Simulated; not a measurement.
## How TlBr absorbs and reflects light

What colour and refractive index does TlBr have at this level of theory?

Program: an electronic-structure code. Level of theory: DFT, PBE, plane-wave PAW, default files, scalar-relativistic, independent-particle optical response without local fields. Results are calculated unless marked as measured.

## 1. The starting structure

The structure is cubic, space group Pm-3m (No. 221). The conventional cell has a = 3.980 Å, b = 3.980 Å, c = 3.980 Å, α = 90.00°, β = 90.00°, γ = 90.00°. Tl has 8 Br at 3.45 Å nearest. Nearest to Br lie 8 Tl at 3.45 Å. Farther neighbours and most contacts between anions are not listed.

## 2. Ground state and bands

The self-consistent density comes first; it also tells whether there is a gap, which decides the occupations and the need for a Drude term.

This step: DFT, PBE, plane-wave PAW, default files, scalar-relativistic, ground state.

input.yaml reads:

```yaml
crystal:
  lattice:
    - [3.98, 0.0, 0.0]
    - [0.0, 3.98, 0.0]
    - [0.0, 0.0, 3.98]
  atoms:
    - { symbol: Tl, position: [0.0, 0.0, 0.0] }
    - { symbol: Br, position: [0.5, 0.5, 0.5] }
kpoints:
  mp_grid: { grid: [6, 6, 6] }
  band_path:
    path:
      - [[0.0, 0.0, 0.0], [0.0, 0.5, 0.0], [0.5, 0.5, 0.0], [0.0, 0.0, 0.0], [0.5, 0.5, 0.5], [0.0, 0.5, 0.0]]
      - [[0.5, 0.5, 0.0], [0.5, 0.5, 0.5]]
    npoints: 10
scf:
  occupations: { method: fermi_dirac, width: 0.05 }
  n_extra_bands: 6
hamiltonian:
  xc: pbe
  pseudopotentials: { kind: paw }
output:
  forces: true
  stress: true
  populations: true
  write_bands: true
  write_density: true
  write_potential: true
  elf: true
  volumetric_format: npy
```

On the command line:

```sh
$ dft run input.yaml --threads 4 --pin off --max-ram 8192MiB --backend cpu --events-out ev --progress --plain --runs-dir out
```

Numbers of over 12 decimals in the logs are rounded to 6 here.

Output:

```text
scf.n_extra_bands = 6 over 10 filled bands (N_el = 20.0): the run solves 16 bands
Engine: dft, aarch64-unknown-linux-gnu
Pseudopotentials: kind: paw
Pseudopotential: Tl, paw, valence charge 13, recommended cutoff 420 eV (normal), Tl.paw
Pseudopotential: Br, paw, valence charge 7, recommended cutoff 420 eV (normal), Br.paw
Functional definition: PBE
  parameter kappa = 0.804
  parameter beta = 0.066725
  exchange = pbe_x(kappa = kappa, mu = beta*pi^2/3)
  correlation = pbe_c(beta = beta)
Crystal: 2 atoms, lattice volume = 63.045 Å³
Basis set: ecut = 420 eV, 1237 PW (Γ), exchange–correlation on 54×54×54 points (8 copies of the dense FFT grid, shifted against one another)
Bands: 16, of which v1, the nominal top of the filled ones, is band 10 counted from 1 (9 counted from 0)
Symmetry: 48 space group operations
Space group: Pm-3m (ITA 221), of the structure as read, at distance tolerance 4.0e-5 Å
k-points: 20 of 216
Non-local potential: Tl, projectors of the file, l = 0: 2, l = 1: 2, l = 2: 2, l = 3: 1
Non-local potential: Br, projectors of the file, l = 0: 2, l = 1: 2, l = 2: 2
PAW form: soft (Blöchl's): semilocal exchange-correlation on the pseudo side does not see the compensation charge
PAW one-centre angular grid: Tl, 590 points (default); XC on 64 Gauss nodes
PAW one-centre angular grid: Br, 110 points (default); XC on 64 Gauss nodes
Initial density: superposition of atomic densities (neutral atoms: chi_scale 0, normalization atom), corrected by the library's trained network
Initial wavefunctions: pseudopotential atomic-orbital guess
Functional: x = pbe(κ = 0.804, μ = 0.219515), c = pbe(β = 0.066725)
SCF iter   1: F=—  HF=-14228.993831 eV  |F-HF|=—  |Δ(HF+E_count)|=         —  Δρ=5.63e-4  dr2=2.67e-4  ethr=1.77e-3  ⟨swp⟩=7.2  Hψ=1812  notcnv=0  defer=1
preconditioner: auto → Resta (q_TF=auto, 2.253 Å⁻¹)  ε∞=3.0  [insulator: Δε(μ)=1.850 eV  Ē_g=14.781 eV  σ=0.050 eV  W_gap=1.00  n_scr=18 (ndim 8)  ℏωp=20.9 eV  f_vac=0.000  D(μ)=0.00/eV (n_scr^D=0)  ε∞_Penn≈3.0]
SCF iter   2: F=—  HF=-14228.993510 eV  |F-HF|=—  |Δ(HF+E_count)|=   3.22e-4  Δρ=6.13e-4  dr2=4.64e-4  ethr=1.34e-6  ⟨swp⟩=3.1  Hψ=823  notcnv=0  defer=3
SCF iter   3: F=—  HF=-14228.993442 eV  |F-HF|=—  |Δ(HF+E_count)|=   6.80e-5  Δρ=4.21e-4  dr2=2.20e-4  ethr=1.34e-6  ⟨swp⟩=1.0  Hψ=287  notcnv=0  defer=3
SCF iter   4: F=—  HF=-14228.993400 eV  |F-HF|=—  |Δ(HF+E_count)|=   4.12e-5  Δρ=2.61e-4  dr2=8.33e-5  ethr=1.10e-6  ⟨swp⟩=1.0  Hψ=287  notcnv=0  defer=3
SCF iter   5: F=—  HF=-14228.993399 eV  |F-HF|=—  |Δ(HF+E_count)|=   1.81e-6  Δρ=1.30e-4  dr2=7.63e-6  ethr=4.17e-7  ⟨swp⟩=2.0  Hψ=487  notcnv=0  defer=3
SCF iter   6: F=—  HF=-14228.993437 eV  |F-HF|=—  |Δ(HF+E_count)|=   3.89e-5  Δρ=2.84e-4  dr2=8.99e-5  ethr=3.81e-8  ⟨swp⟩=2.0  Hψ=488  notcnv=0  defer=3
SCF iter   7: F=—  HF=-14228.993418 eV  |F-HF|=—  |Δ(HF+E_count)|=   1.97e-5  Δρ=1.54e-4  dr2=2.75e-5  ethr=3.81e-8  ⟨swp⟩=2.0  Hψ=487  notcnv=0  defer=3
SCF iter   8: F=—  HF=-14228.993412 eV  |F-HF|=—  |Δ(HF+E_count)|=   6.00e-6  Δρ=7.86e-5  dr2=7.20e-6  ethr=3.81e-8  ⟨swp⟩=2.0  Hψ=478  notcnv=0  defer=3
SCF iter   9: F=—  HF=-14228.993410 eV  |F-HF|=—  |Δ(HF+E_count)|=   1.78e-6  Δρ=2.91e-5  dr2=9.97e-7  ethr=3.60e-8  ⟨swp⟩=1.9  Hψ=397  notcnv=0  defer=3
SCF iter  10: F=-14228.993410 eV  HF=-14228.993410 eV  |F-HF|=6.00e-11  |Δ(HF+E_count)|=   2.77e-7  Δρ=5.57e-7  dr2=2.45e-10  ethr=5.00e-10  ⟨swp⟩=10.7  Hψ=2265  notcnv=0
SCF 1 converged in 10 iterations: F = -14228.993410 eV  dr2 = 2.45e-10
  greatest PAW one-centre occupation: 0.967 electrons in one spin orbital (limit 2), on the Tl atom at site 0 (counted from 0), in its partial waves of l = 2
NSCF: frozen V_eff on 62 k-points
SCF converged after 10 iterations
Free energy (F): -14228.993410 eV
Harris-Foulkes:  -14228.993410 eV  (|F-HF|=6.00e-11)
Internal energy: -14228.993410 eV  (E = F + TS)
E sigma→0 (E₀):  -14228.993410 eV
Fermi energy:    6.084079 eV
--- Per-component energies (eV) ---
  E_band       = -41.554735
  E_kinetic    = 464.734645
  E_local      = -1221.574224  (includes V_loc(G=0)·N_el)
  E_nonlocal   = 388.124313
  E_hartree    = 426.825800
  E_xc         = -495.615948
  E_vxc        = -245.788638  (∫ρ·V_xc dr)
  E_paw        = -12408.537399  (= ΣΔE_a)
  E_vpaw       = -280.702132  (= ΣTr[D̂ρ^β])
  E_aug_tail   = 0.000033  (compensation charges beyond the density's cutoff)
  E_ewald      = -1382.950630
  E_smearing   = -0.000000  (= −TS)
  E_closure    = 0.000000  (closes the sum)
  Σ components = -14228.993410   (vs F -14228.993410, Δ=0.00e0)
--- Forces (eV/Å), atoms counted from 1 ---
  atom   1  Tl    -0.00000000     0.00000000    -0.00000000
  atom   2  Br     0.00000000    -0.00000000    -0.00000000
  max |Σ_I F_I| component: 4.11e-30 eV/Å
--- Stress (GPa, compression-positive) ---
        1.237048       0.000000       0.000000
        0.000000       1.237048       0.000000
        0.000000       0.000000       1.237048
  P = ⅓ Tr σ = 1.2370 GPa (12.370 kbar)
--- Band table (eV; the first three rows and the last of 20) ---
  k-point 0: bands = [... 6 lower, 0.5102, 3.8474, 3.8474, 3.8474, 12.1629, 12.1629, 12.3811, 12.3811, ... 2 higher]
  k-point 1: bands = [... 6 lower, 0.2798, 3.9622, 3.9622, 4.0070, 10.3597, 12.0084, 12.0084, 12.3344, ... 2 higher]
  k-point 2: bands = [... 6 lower, -0.1657, 4.2110, 4.2110, 4.5622, 8.1994, 11.2779, 11.2779, 12.7958, ... 2 higher]
  k-point 19: bands = [... 6 lower, 2.4094, 3.2302, 3.2302, 3.2302, 7.2950, 7.2950, 7.2950, 17.9626, ... 2 higher]
--- Löwdin populations: 2 sites ---
  site symbol       q [e]
     0     Tl     12.7897
     1     Br      7.1821
  spilling = 0.001412 (of n_electrons = 20.000000)
```

Wall time 1.4 s (4 threads of Arm Neoverse V1, shared host); peak memory 0.32 GiB.

This step gave:

| Quantity | Value |
| --- | --- |
| free energy | -14228.9934 eV |
| Fermi energy | 6.084 eV |
| gap by band count | 1.855 eV |
| electrons | 20 |
| symmetry operations | 48 |
| pressure | 1.237 GPa |
| gap on the k-mesh | 1.855 eV |
| volume | 63.04 Å³ |
| gap on the path | 1.855 eV |
| least direct gap on the path | 1.855 eV |

There is a gap, 1.86 eV on the path, so no carriers' term is needed. The cell is left with a pressure of 1.2 GPa, as it stands unrelaxed at this level.

The electronic bands at the labelled points (eV, zero at the Fermi level; v1 is the highest filled band, c1 the lowest empty one):

```tsv
point	v4	v3	v2	v1	c1	c2	c3	c4
Γ	-5.57	-2.24	-2.24	-2.24	6.08	6.08	6.30	6.30
halfway	-6.03	-2.00	-2.00	-1.85	3.15	5.56	5.56	6.46
X	-6.46	-1.74	-1.74	-0.93	0.93	4.84	4.84	7.08
halfway	-5.92	-3.03	-2.05	-1.70	2.46	4.18	5.46	7.74
M	-4.67	-3.86	-3.86	-1.65	3.94	3.94	6.46	6.76
halfway	-5.91	-3.12	-1.85	-1.30	2.69	4.51	5.56	7.71
Γ	-5.57	-2.24	-2.24	-2.24	6.08	6.08	6.30	6.30
halfway	-5.66	-2.78	-2.78	-1.50	3.52	3.52	3.98	9.05
R	-3.67	-2.85	-2.85	-2.85	1.21	1.21	1.21	11.88
halfway	-5.40	-3.00	-2.36	-2.33	2.55	2.71	4.90	8.83
X	-6.46	-1.74	-1.74	-0.93	0.93	4.84	4.84	7.08
jump to M	-4.67	-3.86	-3.86	-1.65	3.94	3.94	6.46	6.76
halfway	-4.26	-3.43	-3.43	-2.32	2.49	2.49	3.20	8.77
R	-3.67	-2.85	-2.85	-2.85	1.21	1.21	1.21	11.88
```

The electronic bands as a text plot (rows in eV, shown from -8.9 to 6.9 only):

```
    6.6 |+  +++        ++      +++++                      +
    5.9 |+++        +++  ++   ++++++                      +
    5.3 | + +++   ++       +++ ++   +                ++++
    4.6 |  +   +++++       ++++ +   +++             +   ++ +
    4.0 |           +++++++    +     ++++++        +  ++  + +
    3.3 |   +        ++  +    +         +  +      +  +     + +
    2.6 |    +      +     ++++           ++ +      +++      ++
    2.0 |     +   ++                       ++    +++  +       +
    1.3 |      + +                           +++++     ++      ++
    0.7 |       +                                        +
    0.0 |
   -0.7 |       **                                       *
   -1.3 |     **  *    **  *****    *****             ***
   -2.0 |**************  ***********     **          *********
   -2.7 |         ****   *    ***   *******************       ***
   -3.3 |           *** * ****                   ****       ****
   -4.0 |             ****                  ******        ** ****
   -4.6 |              **                  *      **      ***
   -5.3 |*           **  **      **      **         *
   -6.0 | ****    ***      ******  ******            **
   -6.6 |     ****                                     ***
   -7.3 |
   -7.9 |
   -8.6 |
         Γ      X      M          Γ            R        X|M     R
```

Valence density in the ac plane at fractional y = 0.000, with atoms of Tl within 0.2 Å of it. It is the smooth field of the valence electrons, not physical close to the nuclei.

Ten steps, logarithmic in the rise over the least value, from '_' (0.0 e/Å³) to '@' (8.3 e/Å³), each cell a mean:
```
@@%%##++--..______..--**##@@
%%##**==::..______..--++**##
**++==--..__________::--++**
==--::..____________..::----
::....__________________....
____________________________
____________________________
____________________________
....____________________....
----::..______________..::--
++++==::..__________..--==++
####++==::________..::==**##
@@%%##++--..______..--++##%%
@@@@##++--..______::==**%%@@
```
Atoms in or near the plane, at fractional coordinates: Tl at (0.00, 0.00).

ELF in the ac plane at fractional y = 0.000, with atoms of Tl within 0.2 Å of it. It is the smooth field of the valence electrons, not physical close to the nuclei.

Ten even steps from '_' (0.02) to '@' (0.43), each cell a mean:
```
__..##@@%%==..__..**%%@@==__
--++@@@@##--____..++%%@@%%==
@@@@@@##++..______::**%%@@@@
@@%%##++::________..--**%%%%
****==::____________..::++**
::....__________________....
____________________________
....______________________..
++==--..______________..--==
%%%%**==..__________::++##%%
@@@@@@##==..______::++##@@@@
++##@@@@**--____..==##@@@@##
__::##@@%%==..__..**%%@@++..
--__++@@%%++..__::**@@@@--__
```
Atoms in or near the plane, at fractional coordinates: Tl at (0.00, 0.00).

## 3. Spectrum

The spectrum is a sum over vertical transitions between filled and empty bands at the fixed density, so many empty bands are needed.

This step: DFT, PBE, plane-wave PAW, default files, scalar-relativistic, independent-particle optical response without local fields.

input.yaml, the sections that differ from step 2:

```yaml
kpoints:
  mp_grid: { grid: [6, 6, 6] }
scf:
  occupations: { method: fixed }
output:
  optics:
    e_range: [0, 20]
    de: 0.05
    sigma: 0.15
    nscf_kmesh: { grid: [8, 8, 8] }
    bands: { spectra_wanted_up_to: 20 }
# crystal, hamiltonian: as in step 2
```

Output:

```text
[...]
Crystal: 2 atoms, lattice volume = 63.045 Å³
Basis set: ecut = 420 eV, 1237 PW (Γ)
Bands: 14, of which v1, the nominal top of the filled ones, is band 10 counted from 1 (9 counted from 0)
Symmetry: 48 space group operations
[...]
k-points: 20 of 216
[...]
SCF iter   1: F=—  HF=-14228.994357 eV  |F-HF|=—  |Δ(HF+E_count)|=         —  Δρ=5.34e-4  dr2=2.76e-4  ethr=1.77e-3  ⟨swp⟩=4.8  Hψ=1274  notcnv=0  defer=33
[...]
SCF iter  12: F=-14228.993431 eV  HF=-14228.993431 eV  |F-HF|=3.64e-12  |Δ(HF+E_count)|=  5.28e-11  Δρ=3.73e-8  dr2=8.67e-13  ethr=1.00e-12  ⟨swp⟩=5.0  Hψ=1024  notcnv=0
SCF 1 converged in 12 iterations: F = -14228.993431 eV  dr2 = 8.67e-13
[...]
NSCF: frozen V_eff on 35 k-points
output.optics: what the bands over the 41 summed would add to eps1, eps2 and the energy-loss function is held between a lower and an upper bound (7 Lanczos steps). eps1, eps2 and their loss function (loss_summed_bands) are given on every row as the summed bands alone make them. Along an axis, on a row where the two bounds hold the loss function to about 1 % of the greater of itself and 0.5 % of |1/eps|, its cell (loss_completed) is given, with the completed eps1 and eps2 that it is formed of (a cell that is left empty reads nan in the table and null in the record). The two bounds hold it so along every axis on all 401 rows up to 20.000 eV. [rest of the remark cut]
SCF converged after 12 iterations
Free energy (F): -14228.993431 eV
[...]
Internal energy: -14228.993431 eV  (E = F + TS)
E sigma→0 (E₀):  -14228.993431 eV
Fermi energy:    5.156052 eV
[...]
--- Band table (eV; the first three rows and the last of 20) ---
  k-point 0: bands = [... 6 lower, 0.5102, 3.8474, 3.8474, 3.8474, 12.1629, 12.1629, 12.3811, 12.3811]
  k-point 1: bands = [... 6 lower, 0.2797, 3.9622, 3.9622, 4.0070, 10.3597, 12.0084, 12.0084, 12.3344]
  k-point 2: bands = [... 6 lower, -0.1657, 4.2110, 4.2110, 4.5622, 8.1993, 11.2779, 11.2779, 12.7958]
  k-point 19: bands = [... 6 lower, 2.4094, 3.2302, 3.2302, 3.2302, 7.2950, 7.2950, 7.2950, 17.9626]
```

It took 6.3 s on 4 threads; peak memory 0.57 GiB; 23 s of CPU time.

Numbers from this step:

```
electronic dielectric constant ε∞, mean over x, y and z (by symmetry where fewer were run)                                                          : 6.594
absorption onset, first axis (α over 10⁴ cm⁻¹, or the direct gap if that lies higher)                                                               : 1.903 eV
main peak of Im epsilon, first axis                                                                                                                 : 4.816 eV
centre of weight of the strongest loss peak in the window                                                                                           : 17.87 eV
photocurrent from vertical transitions in a film 500 nm thick on a perfect mirror (two passes), AM1.5G, no front reflection, all carriers collected : 16.44 mA/cm²
least direct gap on the mesh                                                                                                                        : 1.855 eV
bands summed                                                                                                                                        : 41
spectra valid up to                                                                                                                                 : 30.92 eV
program's estimate of the k-sum error in Im epsilon                                                                                                 : 0.05 %
electrons in the f-sum                                                                                                                              : 18.51
```

The Im ε, any direction by photon energy; read off at these points:

```tsv
photon energy (eV)	Im ε, any direction
1.50	9.4e-5
2.00	0.497
2.50	1.05
3.00	2.86
3.50	4.26
4.00	7.40
4.50	11.6
4.80	14.4
5.00	13.6
5.50	7.60
6.00	5.38
6.50	4.75
7.00	3.78
7.50	2.92
8.00	1.56
8.50	3.21
9.00	2.84
9.50	3.38
10.00	2.04
10.50	1.44
11.00	1.19
11.50	1.44
12.00	1.43
12.50	1.22
13.00	1.55
13.50	2.11
14.00	1.35
14.50	1.19
15.00	1.24
15.50	1.17
16.00	1.18
16.50	1.11
17.00	0.533
17.50	0.425
18.00	0.462
18.50	0.582
19.00	0.514
19.50	0.294
20.00	0.322
```

The Re ε, any direction by photon energy:

```tsv
photon energy (eV)	Re ε, any direction
0.0	6.59
0.5	6.66
1.0	6.88
1.5	7.33
2.0	8.27
2.5	9.00
3.0	9.74
3.5	10.0
4.0	10.7
4.5	8.75
5.0	0.438
5.5	-1.46
6.0	-1.94
6.5	-0.365
7.0	-1.07
7.5	-1.39
8.0	0.172
8.5	0.559
9.0	0.339
9.5	-0.280
10.0	-0.827
10.5	-0.414
11.0	0.0962
11.5	0.342
12.0	0.342
12.5	0.526
13.0	0.802
13.5	0.372
14.0	-0.0891
14.5	0.172
15.0	0.220
15.5	0.167
16.0	0.286
16.5	-0.417
17.0	-0.0804
17.5	0.179
18.0	0.382
18.5	0.407
19.0	0.290
19.5	0.391
20.0	0.522
```

Values under 1 per cm are given as 1. The absorption coefficient, any direction by photon energy:

photon energy (eV), log10 absorption coefficient, any direction (1/cm) and a bar:
```
    0.000        0.0 
    0.500        0.0 
    1.000        0.0 
    1.500        0.4 ##
    2.000        4.2 #####################
    2.500        4.6 #######################
    3.000        5.1 #########################
    3.500        5.4 ##########################
    4.000        5.6 ###########################
    4.500        5.9 #############################
    5.000        6.1 ##############################
    5.500        6.1 ##############################
    6.000        6.1 ##############################
    6.500        6.0 #############################
    7.000        6.1 #############################
    7.500        6.1 #############################
    8.000        5.8 ############################
    8.500        6.0 #############################
    9.000        6.0 #############################
    9.500        6.1 ##############################
   10.000        6.1 ##############################
   10.500        6.0 #############################
   11.000        5.9 #############################
   11.500        5.9 #############################
   12.000        6.0 #############################
   12.500        5.9 #############################
   13.000        6.0 #############################
   13.500        6.1 ##############################
   14.000        6.1 ##############################
   14.500        6.0 #############################
   15.000        6.0 #############################
   15.500        6.0 #############################
   16.000        6.0 #############################
   16.500        6.2 ##############################
   17.000        6.0 #############################
   17.500        5.8 ############################
   18.000        5.8 ############################
   18.500        5.9 ############################
   19.000        5.9 #############################
   19.500        5.6 ###########################
   20.000        5.6 ###########################
```

Refractive index n and extinction k against photon energy:

```tsv
photon energy (eV)	n	k
0.0	2.57	0
0.5	2.58	0
1.0	2.62	0
1.5	2.71	1.7e-5
2.0	2.88	0.0863
2.5	3.00	0.175
3.0	3.15	0.453
3.5	3.24	0.659
4.0	3.44	1.08
4.5	3.41	1.70
5.0	2.65	2.56
5.5	1.77	2.14
6.0	1.37	1.96
6.5	1.48	1.60
7.0	1.20	1.58
7.5	0.960	1.52
8.0	0.932	0.835
8.5	1.38	1.16
9.0	1.26	1.12
9.5	1.25	1.36
10.0	0.828	1.23
10.5	0.735	0.977
11.0	0.805	0.742
11.5	0.954	0.754
12.0	0.953	0.752
12.5	0.962	0.632
13.0	1.13	0.686
13.5	1.12	0.941
14.0	0.795	0.849
14.5	0.830	0.720
15.0	0.860	0.721
15.5	0.820	0.711
16.0	0.867	0.682
16.5	0.619	0.894
17.0	0.479	0.557
17.5	0.566	0.375
18.0	0.700	0.330
18.5	0.747	0.389
19.0	0.663	0.387
19.5	0.663	0.222
20.0	0.753	0.214
```

The loss function −Im 1/ε at q → 0, any direction has structure finer than the step of the table below, so its rows give means over 1 eV, whole bins alone (the curve runs from 0 to 20 eV). Peaks (eV: height): 8.0: 0.635, 10.9: 0.832, 17.3: 2.14, 19.2: 1.74.

The loss function −Im 1/ε at q → 0, any direction by energy loss; means over each step:

```tsv
energy loss (eV)	loss function −Im 1/ε at q → 0, any direction
1	0
2	0.00637
3	0.0260
4	0.0444
5	0.0806
6	0.172
7	0.235
8	0.423
9	0.332
10	0.433
11	0.749
12	0.689
13	0.534
14	0.688
15	0.805
16	0.792
17	1.67
18	1.39
19	1.43
```

At chosen wavelengths:

```tsv
wavelength (nm)	n	k	R (%)	1/α
1550	2.60	0.000	19.8	over 1 mm
532	2.94	0.150	24.3	283 nm
450	3.13	0.308	27.0	116 nm
405	3.16	0.480	27.9	67 nm
365	3.21	0.615	29.0	47 nm
308	3.44	1.107	34.3	22 nm
193	1.44	1.573	31.6	9.8 nm
```

Through 1 µm of it, D65 light comes out orange, dark (x = 0.591, y = 0.395; 4 % transmitted). A larger true gap would move the edge to shorter wavelengths and change the colour.

The f-sum over the summed bands holds 18.5 of the cell's 20 electrons outside the frozen cores, 2 of which lie in bands more than 12 eV below the Fermi level, whose transitions come at higher energies. Up to 20 eV the strength has a mean oscillator energy of 6.6 eV, well above the main peak, so higher transitions carry much of it.

(Part 1 of 2 ends here.)

[Logs are printed without paths, hosts, clocks, repeated set-up lines and the standing remarks that a program may print on its own settings, such as how far it seeks lower states.]

[Hosts, paths, dates, database ids (printed as entryN), source tags and the programs' standing remarks are cut or masked in the printed files.]
